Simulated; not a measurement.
# A hole started on a pair of O atoms pulled together in Al2O3 (R-3c), part 2 of 3

Question: is an added hole in Al2O3 (R-3c) a free carrier or a small polaron? The trial puts it on a pair of O atoms pulled together. The model is a cell of 80 host atoms; several levels of theory are compared, with their cost.

Plane-wave PAW DFT, PBE+U; relaxation of all atoms of a supercell at fixed charge in a uniform background.

So far. Step 2 (Relaxation with the hole, PBE+U (8 eV)): Largest moments: 0.79 μB on O80, 0.01 μB on O58 and 0.01 μB on O77. The sizes of the moments in the atoms' spheres add to about 0.9 μB, shared by 1.2 atoms in effect, 100 % of it within 3.2 Å of the largest: the carrier is localised at or next to the trial site. Step 3 (The states that it is compared with): Among the unlike neighbours of O80, the distance changes most, or as much as any, to Al54, from 2.00 to 2.30 Å.

## 4. States in the gap, PBE+U (8 eV)

Level of this step: plane-wave PAW DFT, PBE+U; single point of a supercell at fixed charge in a uniform background.

A single point on the relaxed atoms asks for the levels and how far each is spread.

qp1_M1_trap.U8/input.yaml reads:

```yaml
crystal:
  checkpoint: "../qp1_M1_trap.U8relax.run"
  host: checkpoint
total_charge: 1
basis:
  ecutwfc: 420
  xc_grid: 2
hamiltonian:
  xc: pbe
  hubbard: { sites: [{ species: O, l: p, u_eff: 8.0 }] }
kpoints:
  mp_grid: { grid: [1, 1, 1] }
magnetization:
  spin_polarized: true
  initial_magnetization: 1
  spin_locking: { lock_magnetization: hard }
scf:
  occupations: { method: fixed }
  max_iter: 60
output:
  forces: true
  charged_corrections:
    epsilon: [3.3, 3.3, 3.26]
    static_epsilon: [9.72, 9.72, 11.81]
    defect_position: [0.701541, 0.125, 0.548459]
  eigenvalues: true
  eigenstates: { localisation: true }
  populations: true
  efg: {}
  write_density: true
  write_potential: true
  volumetric_format: npy
checkpoint:
  read: "../qp1_M1_trap.U8relax.run"
  write: "../qp1_M1_trap.U8.run"
  compress: false
  write_wavefunctions: true
  write_every: 100000
```

Launch:

```
dft run input.yaml --threads 8 --pin off --max-ram 17899MiB --backend cpu --events-out ev --progress --plain --runs-dir out
```

Numbers of over 12 decimals in the logs are rounded to 6 here.

The log of the run:

```text
[...]
crystal.checkpoint: the structure is that of <dir>, a `relax` run, at its step 12: its result, under pbe at a charge of 1 e; 80 atoms read, 2 with a starting moment; crystal.structure_sha256 for this input is
[...]
Crystal: 80 atoms, lattice volume = 700.849 Å³
Basis set: ecut = 420 eV, 13757 PW (Γ), exchange–correlation on 144×144×144 points (8 copies of the dense FFT grid, shifted against one another)
Bands: 272, of which v1, the nominal top of the filled ones, is band 192 counted from 1 (191 counted from 0)
Symmetry: 1 space group operations
[...]
k-points: 1
[...]
Stability of the state it starts from, as read at its close in the collinear treatment: not read negative (Ritz values of 1 − χ₀K, real part plus size of imaginary part, from 0.087 to 0.13, by its mixing steps under no symmetry); [...]
Starting moments: Σ|m| = 1 μB on 2 of 80 sites; this step starts from the density that it was given
[...]
SCF iter   1: F=—  HF=-44431.978949 eV  |F-HF|=—  |Δ(HF+E_count)|=         —  Δρ=7.70e-7 (↑7.28e-7 ↓7.70e-7)  dr2=1.04e-8  dr2_m=1.64e-10  M=1.000 μB ∫|m|=1.074 μB  β_m=0.30  ethr=8.59e-12  ⟨swp⟩=3.5  Hψ=1277  notcnv=0
[...]
SCF iter   2: F=-44431.978949 eV  HF=-44431.978949 eV  |F-HF|=4.51e-10  |Δ(HF+E_count)|=   1.04e-9  Δρ=4.21e-7 (↑3.32e-7 ↓4.21e-7)  dr2=2.62e-9  dr2_m=1.35e-10  M=1.000 μB ∫|m|=1.074 μB  ethr=2.72e-12  ⟨swp⟩=6.0  Hψ=2296  notcnv=0
SCF 1 converged in 2 iterations: F = -44431.978949 eV  dr2 = 2.62e-9
[...]
SCF converged after 2 iterations
[...]
atom  49  O  V_zz =    -3.894515   η = 0.4596   by run symmetry: allowed
[...]
atom  53  Al V_zz =    +2.026007   η = 0.4818   by run symmetry: allowed
[...]
atom  54  Al V_zz =    +2.087882   η = 0.4642   by run symmetry: allowed
[...]
atom  58  O  V_zz =    -3.721116   η = 0.6988   by run symmetry: allowed
[...]
atom  62  Al V_zz =    +1.012816   η = 0.9403   by run symmetry: allowed
[...]
atom  80  O  V_zz =   +27.441713   η = 0.1639   by run symmetry: allowed
[...]
F Makov-Payne    = n/a  (the rows are of the electrons' constant alone; dft place-levels tells what screens the charge)
[...]
--- Band table (eV) ---
[...]
Occupation matrices written to <dir>
--- Löwdin populations: 80 sites ---
  site symbol       q [e]    m [muB]
     0     Al      1.5552    -0.0000
     1     Al      1.5570    -0.0001
[...]
15      O      6.8848    -0.0003
[...]
40     Al      1.5627    -0.0005
[...]
44      O      6.8847     0.0025
    45      O      6.8868     0.0038
[...]
48      O      6.8848     0.0002
  [... 3 atoms left out ...]
    52     Al      1.5424    -0.0034
    53     Al      1.5402    -0.0028
  [... 3 atoms left out ...]
    57      O      6.8863     0.0147
  [... 3 atoms left out ...]
    61     Al      1.5704    -0.0097
  [... 17 atoms left out ...]
    79      O      6.3742     0.9686
  spilling = 0.007992 (of n_electrons = 383.000000)
[key lines of the parts left out:]
Magnetization: 1.0000 μB (192.0000 up, 191.0000 down)
Free energy (F): -44431.978949 eV
Fermi energy:    5.190949 (↑ 5.190949, ↓ 5.190943) eV
```

Wall time 8.3 s (8 threads of Arm Neoverse V2, shared host); peak memory 1.4 GiB.

States next to the filling edge at the first k-point, on the run's own zero (eigenstates.tsv). The participation number counts the atoms that a state is spread over, of 80; bands count from 0.

```tsv
spin	band	energy (eV)	occupation	participation	largest share on	share
down	185	4.871	1.00	28.2	O76	0.06
down	186	4.872	1.00	24.9	O5	0.08
down	187	4.889	1.00	32.0	O67	0.06
down	188	5.090	1.00	50.4	O9	0.03
down	189	5.112	1.00	49.3	O50	0.03
down	190	5.191	1.00	49.5	O5	0.03
down	191	9.771	0.00	1.6	O80	0.79
down	192	13.548	0.00	79.1	Al54	0.02
down	193	15.686	0.00	55.6	O80	0.04
down	194	15.762	0.00	62.5	Al54	0.02
down	195	16.137	0.00	31.9	Al54	0.09
up	186	4.867	1.00	28.6	O38	0.07
up	187	4.869	1.00	24.8	O79	0.09
up	188	4.881	1.00	32.7	O30	0.06
up	189	5.088	1.00	49.7	O9	0.03
up	190	5.102	1.00	48.5	O50	0.03
up	191	5.191	1.00	49.8	O30	0.03
up	192	13.528	0.00	78.6	O80	0.02
up	193	15.628	0.00	47.3	O80	0.07
up	194	15.691	0.00	58.3	Al53	0.04
up	195	16.075	0.00	38.0	Al54	0.08
up	196	16.301	0.00	47.0	Al53	0.05
```

Under PBE+U (8 eV) at the zone centre alone, the highest filled state is spin up, spread over 50 of 80 atoms, and the lowest empty one, 4.58 eV above it, is spin down, spread over 2 of 80 atoms.

Löwdin populations of the atoms near the centre, and their excess over far atoms of the same element, which can also hold differences between inequivalent host sites (the log counts sites from 0):

```tsv
atom	distance from the centre (Å)	electrons	excess
O49	1.24	6.885	-0.002
O80	1.45	6.374	-0.513
Al53	1.62	1.542	-0.016
Al54	1.66	1.540	-0.018
O16	2.17	6.885	-0.002
O58	2.29	6.886	-0.001
Al41	2.29	1.563	0.004
O45	2.38	6.885	-0.002
```

The largest moments in the atoms' spheres: O80 0.79, O58 0.01, O77 0.01, O78 0.01, O37 0.01, O46 0.00 μB.

Contact couplings A = (2/3) μ0 ge μB gN μN ρs / (2S h), for each element's most abundant magnetic isotope:

```tsv
atom	isotope	distance from the centre (Å)	contact spin density (e/Å³)	A (MHz)
O80	17O	1.45	0.451	-40.6
Al62	27Al	2.49	-0.0766	-13.2
Al71	27Al	3.16	-0.0758	-13.1
Al54	27Al	1.66	-0.0474	-8.2
Al53	27Al	1.62	-0.0447	-7.7
O77	17O	2.99	0.0491	-4.4
O58	17O	2.29	0.0478	-4.3
O78	17O	3.57	0.0289	-2.6
O37	17O	3.61	0.0239	-2.1
O16	17O	2.17	-0.0104	0.9
```

Spin density in the ac plane at fractional y = 0.125, through the centre, with atoms of Al and O within 0.45 Å of it.

Values in units of 1e-3 e/Å³, 13 rows by 16 columns, each cell a mean:
```
 0.0  0.0  0.0  0.0  0.0  0.0  0.0  0.0  0.0  0.0  0.0  0.0  0.0  0.0  0.0  0.0
 0.0  0.0  0.0  0.0  0.0  0.0  0.0  0.1  0.0  0.0  0.0  0.0  0.0  0.0  0.0  0.0
 0.0  0.0  0.0  0.0  0.0  0.0 -0.3 -0.3 -0.6  0.0  0.1  0.2  0.0  0.0  0.0 -0.1
 0.0  0.0  0.0  0.0  0.0  0.0  0.0  0.0 -0.5  0.2 -0.1 -0.4 -0.4  0.0  0.0  0.0
 0.0  0.0  0.0  0.0  0.0  0.0  0.0  0.0  0.0 -0.1 -0.7  0.8 -0.7 -0.4  0.4  0.0
-0.1  0.0  0.0  0.0  0.0  0.0  0.0  0.0  0.0  0.0 -0.7  0.5  3.9  0.3  3.6  0.6
-0.1  0.0  0.0  0.0  0.0  0.0  0.0  0.0  0.0  0.0 -0.1 -0.4  1.3  1.0  0.0  0.3
 0.0  0.0  0.0  0.0  0.0  0.0  0.0  0.0  0.0  0.0  0.0  0.0 -0.1 -0.2 -0.3 -0.1
 0.2  0.0  0.0  0.0  0.0  0.0  0.0  0.0  0.0  0.0  0.0  0.0  0.0  0.0  1.5  3.8
 1.9  0.0  0.0  0.0  0.0  0.0  0.0  0.0  0.0  0.0  0.0  0.2  0.0  0.0  0.1  2.9
 1.0  0.2  0.0  0.0  0.0  0.0  0.0  0.0  0.0  0.0  0.0  0.0  0.0  0.0  0.0  0.2
 0.0  0.0  0.0  0.0  0.0  0.0  0.0  0.0  0.0  0.0  0.0  0.0  0.0  0.0  0.0  0.0
 0.0  0.0  0.0  0.0  0.0  0.0  0.0  0.0  0.0  0.0  0.0  0.0  0.0  0.0  0.0  0.0
```
Columns run along a (10.4 Å), rows up along c (10.4 Å). Atoms in or near the plane, at fractional coordinates: Al at (0.08, 0.07), Al at (0.18, 0.18), O at (0.47, 0.28), Al at (0.07, 0.57), Al at (0.17, 0.68), O at (0.48, 0.78), Al at (0.57, 0.08), Al at (0.68, 0.17), O at (0.97, 0.28), Al at (0.56, 0.57), O at (0.97, 0.78).

Valence density in the ac plane at fractional y = 0.125, through the centre, with atoms of Al and O within 0.45 Å of it. It is the smooth field of the valence electrons, not physical close to the nuclei.

Values in e/Å³, 13 rows by 16 columns, each cell a mean:
```
0.1 0.2 0.2 0.1 0.1 0.1 0.1 0.2 0.1 0.2 0.2 0.1 0.1 0.1 0.1 0.2
0.1 0.2 0.6 0.5 0.1 0.2 0.6 0.6 0.2 0.2 0.6 0.5 0.1 0.2 0.7 0.7
2.1 0.2 0.4 0.7 0.3 0.1 1.3 5.2 2.4 0.3 0.4 0.7 0.3 0.2 1.6 5.5
2.5 0.5 0.1 0.2 0.2 0.1 0.2 2.0 2.9 0.6 0.1 0.2 0.2 0.1 0.3 2.1
0.3 0.3 0.2 0.1 0.2 0.3 0.3 0.2 0.3 0.3 0.1 0.1 0.2 0.4 0.3 0.2
0.1 0.1 0.2 0.2 0.2 0.3 0.7 0.5 0.1 0.1 0.2 0.1 0.1 0.4 1.0 0.6
0.2 0.1 0.2 0.2 0.1 0.1 0.2 0.3 0.2 0.1 0.2 0.2 0.1 0.1 0.3 0.4
0.1 0.2 0.4 0.2 0.1 0.1 0.2 0.2 0.1 0.2 0.4 0.2 0.1 0.1 0.2 0.2
0.6 0.2 0.6 0.7 0.2 0.2 1.5 2.8 0.6 0.2 0.6 0.7 0.2 0.2 1.5 2.8
3.4 0.4 0.2 0.4 0.2 0.1 0.9 4.9 3.3 0.4 0.2 0.4 0.2 0.1 0.8 4.9
1.0 0.4 0.1 0.1 0.1 0.1 0.1 0.5 1.0 0.4 0.1 0.1 0.1 0.1 0.1 0.5
0.1 0.2 0.2 0.2 0.2 0.4 0.6 0.3 0.1 0.2 0.2 0.2 0.2 0.4 0.6 0.3
0.2 0.1 0.2 0.2 0.1 0.2 0.5 0.6 0.2 0.1 0.2 0.2 0.1 0.2 0.5 0.6
```
Columns run along a (10.4 Å), rows up along c (10.4 Å). Atoms in or near the plane, at fractional coordinates: Al at (0.08, 0.07), Al at (0.18, 0.18), O at (0.47, 0.28), Al at (0.07, 0.57), Al at (0.17, 0.68), O at (0.48, 0.78), Al at (0.57, 0.08), Al at (0.68, 0.17), O at (0.97, 0.28), Al at (0.56, 0.57), O at (0.97, 0.78).

Electrostatic potential energy in the ac plane at fractional y = 0.125, through the centre, with atoms of Al and O within 0.45 Å of it. With pseudopotentials it is smooth inside the atoms' cores, unlike the true potential.

Ten even steps from '0' (-25 eV) to '9' (13 eV), each cell a mean:
```
87556899999999986567999999999
99888899999999999888999999999
99999999999999999998999999999
99998889999844799888899999535
38877789999810058767799999300
04754568999950016644579999710
15754545899996216744447999983
78874554689988778864445899988
55777544689986556886545799975
44568776789885454578877888875
45547898899886466458999998776
64446899999998645447999999998
87556899999999975457999999999
99888999999999998878999999999
99999999999999999998999999999
99998899999734799988899999535
38877789999700168877899999300
04754468999940017644579999710
14754545899996227745547999983
78875554689998778864545799988
56787544589986556776544789986
44568876789886444578766799885
45546898899887555458998999886
64445899999999754447999999998
```
Columns run along a (10.4 Å; values clipped at the 3rd and 97th percentile), rows up along c (10.4 Å). Atoms in or near the plane, at fractional coordinates: Al at (0.08, 0.07), Al at (0.18, 0.18), O at (0.47, 0.28), Al at (0.07, 0.57), Al at (0.17, 0.68), O at (0.48, 0.78), Al at (0.57, 0.08), Al at (0.68, 0.17), O at (0.97, 0.28), Al at (0.56, 0.57), O at (0.97, 0.78).

Uncorrected and at zero smearing, the relaxed cell lies 1.51 eV below the carrier in the undistorted cell.

## 5. Placing the level against the band edges

A charged cell interacts with its images and has another zero of potential than the host, so place-levels corrects and aligns it with a run of the defect-free crystal.

levels.U8.yaml reads:

```yaml
host:
  run: host.U8.run
states: [qp1_M1_trap.U8.run, q0_ideal.U8.run]
geometry_from:
  qp1_M1_trap.U8.run: qp1_M1_trap.U8relax.run
  q0_ideal.U8.run: q0_ideal.U8relax.run
  host.U8.run: host.U8relax.run
chemical_potentials: {}
```

Launch:

```
dft place-levels levels.U8.yaml -- --threads 8 --pin off --max-ram 17899MiB
```

The log of the run:

```text
(+1/0) 1.374 eV above the valence edge, 6.991 eV under the conduction edge
formation energy of charge +1: -1.374 eV with the Fermi level at the valence edge
formation energy of charge 0: -0.000 eV with the Fermi level at the valence edge
  edges by pbe, gap 8.365 eV; the host is sampled to repeats of 9.62 Å
  the defect's cells are sampled to repeats of 9.62 Å, like sampling
  charge +1: -44431.7689 eV with its correction of +0.210 eV, at epsilon [9.72, 9.72, 11.81], aligned at sites: -0.0157 eV, mean over 26 atomic sites at or beyond 4.81 Å from the defect at [0.7015, 0.1250, 0.5485], with +0.000000 for the charge's moments and [...]
  charge +1: by its spins about the atoms it stands at 0.800 0.949 0.625, with an rms radius of about 1.4 Å (0.8 0.8 0.8 Å across the planes of the cell's vectors)
  charge 0: +0.000 eV for its dipole among its images, +0.000 omitted
  of states[0] (qp1_M1_trap.U8.run): its only k-point is the zone centre, where a defect's energies can be off by tenths of an eV or more: see "From the zone centre to a mesh" in the quickstart; [...]
  of states[1] (q0_ideal.U8.run): its only k-point is the zone centre, where a defect's energies can be off by tenths of an eV or more: see "From the zone centre to a mesh" in the quickstart
```

It took 0.15 s on 8 threads.

Counted from the neutral cell, this state lies 1.37 eV below a free hole at the valence top.

## 6. Koopmans check

With the atoms held, the hole is filled again. If the energy is linear in the filling of the trapped state, its one-particle level equals the difference of the two total energies; the miss tells whether the cure for self-interaction is too weak or too strong.

vertical.U8.yaml reads:

```yaml
host:
  run: host.U8.run
states: [qp1_M1_trap.U8.run, q0_ideal.U8.run]
geometry_from:
  qp1_M1_trap.U8.run: qp1_M1_trap.U8relax.run
  q0_ideal.U8.run: q0_ideal.U8relax.run
  host.U8.run: host.U8relax.run
  qp1_M1_trap.U8.at_q0.run: qp1_M1_trap.U8relax.run
chemical_potentials: {}
epsilon: [3.3, 3.3, 3.26]
static_epsilon: [9.72, 9.72, 11.81]
vertical:
  - { from: qp1_M1_trap.U8.run, to: qp1_M1_trap.U8.at_q0.run, alignment: { sites: { defect_position: [0.701541, 0.125, 0.548459] } } }
```

Launch:

```
dft place-levels vertical.U8.yaml -- --threads 8 --pin off --max-ram 17899MiB
```

The log of the run:

```text
[...]
(+1/0) 1.374 eV above the valence edge, 6.991 eV under the conduction edge
formation energy of charge +1: -1.374 eV with the Fermi level at the valence edge
formation energy of charge 0: -0.000 eV with the Fermi level at the valence edge
vertical +1 to 0: -4.850 eV against the conduction edge, +3.515 eV against the valence edge
  from vertical[0].from (qp1_M1_trap.U8.run) to vertical[0].to (qp1_M1_trap.U8.at_q0.run): correction +0.288 eV (with -0.000 eV of the moments' energy among images, +0.023 omitted), at epsilon [3.3, 3.3, 3.26], the first's at [9.72, 9.72, 11.81]; [...]
  one-particle level at charge +1: +4.132 eV over the valence edge, correction -0.442 eV
  of that level: its mesh has one k-point along a cell vector, or a list of points, so that it can be tenths of an eV off: output.eigenstates.nscf_kmesh removes part of the error, and two divisions an axis in kpoints.mp_grid remove most of it
  one-particle level at charge 0: +2.992 eV over the valence edge, correction +1.017 eV
[...]
edges by pbe, gap 8.365 eV; the host is sampled to repeats of 9.62 Å
  the defect's cells are sampled to repeats of 9.62 Å, like sampling
[...]
charge +1: by its potential at epsilon [3.3, 3.3, 3.26] it stands at 0.795 0.954 0.625, with an rms radius of about 0.0 Å (0.0 0.0 0.0 Å across the planes of the cell's vectors)
  charge 0: +0.000 eV for its dipole among its images, +0.000 omitted
[...]
of vertical[0].from (qp1_M1_trap.U8.run): its only k-point is the zone centre, where a defect's energies can be off by tenths of an eV or more: see "From the zone centre to a mesh" in the quickstart; [...]
  of vertical[0].to (qp1_M1_trap.U8.at_q0.run): its only k-point is the zone centre, where a defect's energies can be off by tenths of an eV or more: see "From the zone centre to a mesh" in the quickstart; [...]
```

Wall time 0.25 s (8 threads).

For the trial state:

```tsv
vertical level from total energies (eV)	its correction (eV)	one-particle level at charge +1 (eV)	at charge 0 (eV)
3.52	0.29	4.13	2.99
```

All above the valence top and corrected for the images. The level at charge +1 misses the vertical level by 0.62 eV, less than the image corrections that enter it (-0.44 eV on the one-particle level, 0.29 eV on the vertical one), so the test is rough.

## 7. Relaxing again with PBE+U (7 eV)

U goes from 8.0 to 7.0 eV, from the same distorted start, to see how the trapping follows it.

qp1_M1_trap.U7relax/input.yaml reads:

```yaml
crystal:
  lattice:
    - [4.80856007, 2.77622345, 8.74991451]
    - [-4.80856007, 2.77622345, 8.74991451]
    - [0.0, -5.5524469, 8.74991451]
  atoms:
    - { symbol: Al, position: [0.323938, 0.323938, 0.323938] }
    - { symbol: Al, position: [0.426062, 0.426062, 0.426062] }
[... 13 atom lines left out ...]
    - { symbol: O, position: [0.471918, 0.125, 0.778082] }
[... 24 atom lines left out ...]
    - { symbol: Al, position: [0.823938, 0.323938, 0.323938] }
[... 7 atom lines left out ...]
    - { symbol: O, position: [0.636941, 0.254254, 0.483804], spin: 0.5 }
[... 3 atom lines left out ...]
    - { symbol: Al, position: [0.573938, 0.073938, 0.573938] }
    - { symbol: Al, position: [0.676062, 0.176062, 0.676062] }
[... 25 atom lines left out ...]
    - { symbol: O, position: [0.766141, 0.995746, 0.613113], spin: 0.5 }
  host:
    repeats: [2, 2, 2]
    atoms:
      - { symbol: Al, position: [0.647875, 0.647875, 0.647875] }
      - { symbol: Al, position: [0.852125, 0.852125, 0.852125] }
      # ... 8 more atoms of the perfect host
total_charge: 1
basis:
  ecutwfc: 420
  xc_grid: 2
hamiltonian:
  xc: pbe
  hubbard: { sites: [{ species: O, l: p, u_eff: 7.0 }] }
kpoints:
  mp_grid: { grid: [1, 1, 1] }
magnetization:
  spin_polarized: true
  initial_magnetization: 1
  spin_locking: { lock_magnetization: hard }
scf:
  occupations: { method: fixed }
  max_iter: 60
output:
  forces: true
  charged_corrections:
    epsilon: [3.3, 3.3, 3.26]
    static_epsilon: [9.72, 9.72, 11.81]
    defect_position: [0.701541, 0.125, 0.548459]
relax:
  f_tol: 0.02
  max_steps: 60
  random_displacement: { amplitude: 0.02, seed: 305 }
checkpoint:
  write: "../qp1_M1_trap.U7relax.run"
  compress: false
  write_wavefunctions: true
  write_every: 100000
```

Launch:

```
dft run input.yaml --threads 8 --pin off --max-ram 17899MiB --backend cpu --events-out ev --progress --plain --runs-dir out
```

Elapsed: 2.3 min, on 8 threads; peak memory 1.5 GiB.

The relaxation took 17 steps and gained 2.22 eV from the distorted start.

From the single point at the end of this step. Largest moments: 0.78 μB on O80, 0.02 μB on O58 and 0.02 μB on O77. The sizes of the moments in the atoms' spheres add to about 0.9 μB, shared by 1.2 atoms in effect, 99 % of it within 3.2 Å of the largest: the carrier is localised at or next to the trial site.

The energy against the free carrier goes from -1.37 eV (PBE+U (8 eV)) to -1.01 eV, and the gap from 8.37 to 8.03 eV.

[end of part 2 of 3]

[Logs are printed without paths, hosts, clocks, repeated set-up lines and the standing remarks that a program may print on its own settings, such as how far it seeks lower states.]

[Hosts, paths, dates, database ids (printed as entryN), source tags and the programs' standing remarks are cut or masked in the printed files.]

[For some hosts the program warned that the k-mesh of the response run may be too coarse for force constants and the static dielectric constant; such warnings are not shown here.]
